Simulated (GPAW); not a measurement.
**SrVO3: plasmons and their dispersion**

What would EELS show for SrVO3 at finite q?

Main program and level: GPAW 26.7.0; DFT, RPBE, plane-wave PAW (GPAW data sets), scalar-relativistic, RPA, finite momentum transfer.

Report form: the programs' logs are mostly left out.

## Step 1: Set-up

Symmetry: Pm-3m, No. 221, cubic system. Conventional cell: a = 3.841 Å, b = 3.841 Å, c = 3.841 Å, α = 90.00°, β = 90.00°, γ = 90.00°. Nearest to Sr lie 12 O at 2.72 Å. V has 6 O at 1.92 Å nearest. Nearest to O lie 2 V at 1.92 Å and 4 Sr at 2.72 Å. Farther neighbours and most contacts between anions are not listed.

## Step 2: Ground state

First the ground state: is it a metal or has it a gap?

This step: DFT, RPBE, plane-wave PAW (GPAW data sets), scalar-relativistic, ground state (GPAW 26.7.0).

File gs.py:

```python
from ase import Atoms
from ase.dft.bandgap import bandgap
from gpaw import GPAW, PW, FermiDirac

atoms = Atoms(['Sr', 'V', 'O', 'O', 'O'],
              cell=[[3.840900000000, 0.000000000000, 0.000000000000],
                    [0.000000000000, 3.840900000000, 0.000000000000],
                    [0.000000000000, 0.000000000000, 3.840900000000]],
              scaled_positions=[[0.500000000000, 0.500000000000, 0.500000000000],
                                [0.000000000000, 0.000000000000, 0.000000000000],
                                [0.000000000000, 0.000000000000, 0.500000000000],
                                [0.000000000000, 0.500000000000, 0.000000000000],
                                [0.500000000000, 0.000000000000, 0.000000000000]],
              pbc=[True, True, True])
atoms.set_initial_magnetic_moments([0.0, 2.0, 0.0, 0.0, 0.0])
atoms.calc = GPAW(mode=PW(450), xc='RPBE', kpts={'size': (6, 6, 6), 'gamma': True},
                  occupations=FermiDirac(0.05), maxiter=150, txt='gs.txt')
print('energy (eV)', atoms.get_potential_energy())
print('Fermi level (eV)', atoms.calc.get_fermi_level())
print('valence electrons', atoms.calc.get_number_of_electrons())
print('gap (eV)', bandgap(atoms.calc, output=None)[0])
print('direct gap (eV)', bandgap(atoms.calc, direct=True, output=None)[0])
print('moments', atoms.get_magnetic_moments().round(3).tolist())
atoms.calc.write('gs.gpw')
```

Started as:

```console
OMP_NUM_THREADS=1 python gs.py
```

Run time: 29 s. Hardware: 1 thread of Arm Neoverse V2, shared host; peak memory 0.17 GiB.

Read-outs, printed or worked out from the files:

```
energy       : -34.44 eV
Fermi energy : 8.870 eV
electrons    : 41
site moments : 0.001, 0.467, -0.006, -0.006, -0.006 μB
```

There are states at the Fermi level within the smearing, so the occupations stay smeared.

## Step 3: Bands for the response

The response needs many more empty bands than the density does.

This step: DFT, RPBE, plane-wave PAW (GPAW data sets), scalar-relativistic, bands at fixed density (GPAW 26.7.0).

File nscf.py:

```python
from ase.dft.bandgap import bandgap
from gpaw import GPAW, FermiDirac

calc = GPAW('gs.gpw').fixed_density(kpts={'size': (8, 8, 8), 'gamma': True}, nbands=48, convergence={'bands': 42},
                                    occupations=FermiDirac(0.05), txt='nscf.txt')
print('gap (eV)', bandgap(calc, output=None)[0])
print('direct gap (eV)', bandgap(calc, direct=True, output=None)[0])
print('top band over the Fermi level (eV)', min(calc.get_eigenvalues(kpt=k)[41] for k in range(len(calc.get_ibz_k_points()))) - calc.get_fermi_level())
calc.write('full.gpw', mode='all')
```

Started as:

```console
OMP_NUM_THREADS=1 python nscf.py
```

The job ended after 60 s (1 thread; peak memory 0.24 GiB).

## Step 4: Loss at finite momentum

At finite momentum transfer the loss function −Im 1/ε shows plasmons and single-particle transitions.

This step: DFT, RPBE, plane-wave PAW (GPAW data sets), scalar-relativistic, RPA, finite momentum transfer (GPAW 26.7.0).

File eels.py:

```python
import numpy as np
from gpaw.response.df import DielectricFunction

df = DielectricFunction('full.gpw', frequencies={'type': 'nonlinear', 'domega0': 0.03, 'omega2': 8},
                        ecut=80,
                        eta=0.1,
                        nbands=42,
                        txt='df.txt')
for i, q_c in enumerate([[0.1250000000, 0.0000000000, 0.0000000000], [0.2500000000, 0.0000000000, 0.0000000000], [0.5000000000, 0.0000000000, 0.0000000000]]):
    df.get_eels_spectrum(xc='RPA', q_c=np.array(q_c), filename=f'eels_{i}.csv')
```

Started as:

```console
OMP_NUM_THREADS=1 python eels.py
```

Run time: 40 s. Hardware: 1 thread; peak memory 0.48 GiB.

This step gave:

| Item | Value |
| --- | --- |
| centre of weight of the strongest loss peak in the window | 13.84 eV |

The loss function −Im 1/ε(q,E) has structure finer than the step of the table below, so its rows give means over 1 eV, whole bins alone (the curve runs from 0 to 20.7 eV). Peaks (eV: height): q = 0.20 Å⁻¹ 1.7: 0.870, 5.4: 0.293, 11.1: 0.538, 14.1: 1.12, 15.9: 0.605, 19.1: 0.447; q = 0.41 Å⁻¹ 1.9: 0.618, 4.1: 0.238, 14.0: 1.13, 15.7: 0.536; q = 0.82 Å⁻¹ 2.2: 0.176, 3.7: 0.180, 13.6: 0.812, 16.2: 0.444.

The momentum lies along (1.00, 0.00, 0.00); shown as far as the bands summed reach, 21 eV; sum at mesh points, not converged in k. Table of loss function −Im 1/ε(q,E) by energy loss; means over each step:

```
energy loss (eV)  q = 0.20 Å⁻¹  q = 0.41 Å⁻¹  q = 0.82 Å⁻¹
               1        0.0362        0.0214        0.0112
               2         0.255         0.183        0.0615
               3        0.0555        0.0664        0.0574
               4         0.141         0.172         0.154
               5         0.225         0.184         0.118
               6         0.167         0.143         0.111
               7         0.187        0.0962        0.0792
               8         0.210         0.160        0.0778
               9         0.249         0.196        0.0982
              10         0.316         0.289         0.167
              11         0.468         0.437         0.315
              12         0.419         0.424         0.379
              13         0.690         0.630         0.503
              14         0.992         0.939         0.703
              15         0.449         0.478         0.458
              16         0.561         0.489         0.377
              17         0.485         0.450         0.332
              18         0.384         0.404         0.349
              19         0.406         0.398         0.351
              20         0.398         0.402         0.341
```

## Step 5: Summary of results

| Property | Result |
| --- | --- |
| centre of weight of the strongest loss peak in the window (loss at finite momentum, q = 0.20 per Å) | 13.8 eV |

What this shows: At q = 0.20 Å⁻¹ the loss function has distinct maxima near 1.7 eV, 11.1 eV, 14.1 eV and 15.9 eV. Loss at finite momentum: the centre of weight of the main loss peak, taken over the points above half height, moves from 13.8 eV at q = 0.20 Å⁻¹ to 13.9 eV at 0.82 Å⁻¹. Heights and fine structure depend on the k-mesh and the broadening typed. The window ends at 21 eV, and stronger loss can lie above it. 

[Machine, clock and banner lines and Python warnings are left out of the logs.]

[Logs are printed without paths, hosts, clocks, repeated set-up lines and the standing remarks that a program may print on its own settings, such as how far it seeks lower states.]

[Hosts, paths, dates, database ids (printed as entryN), source tags and the programs' standing remarks are cut or masked in the printed files.]
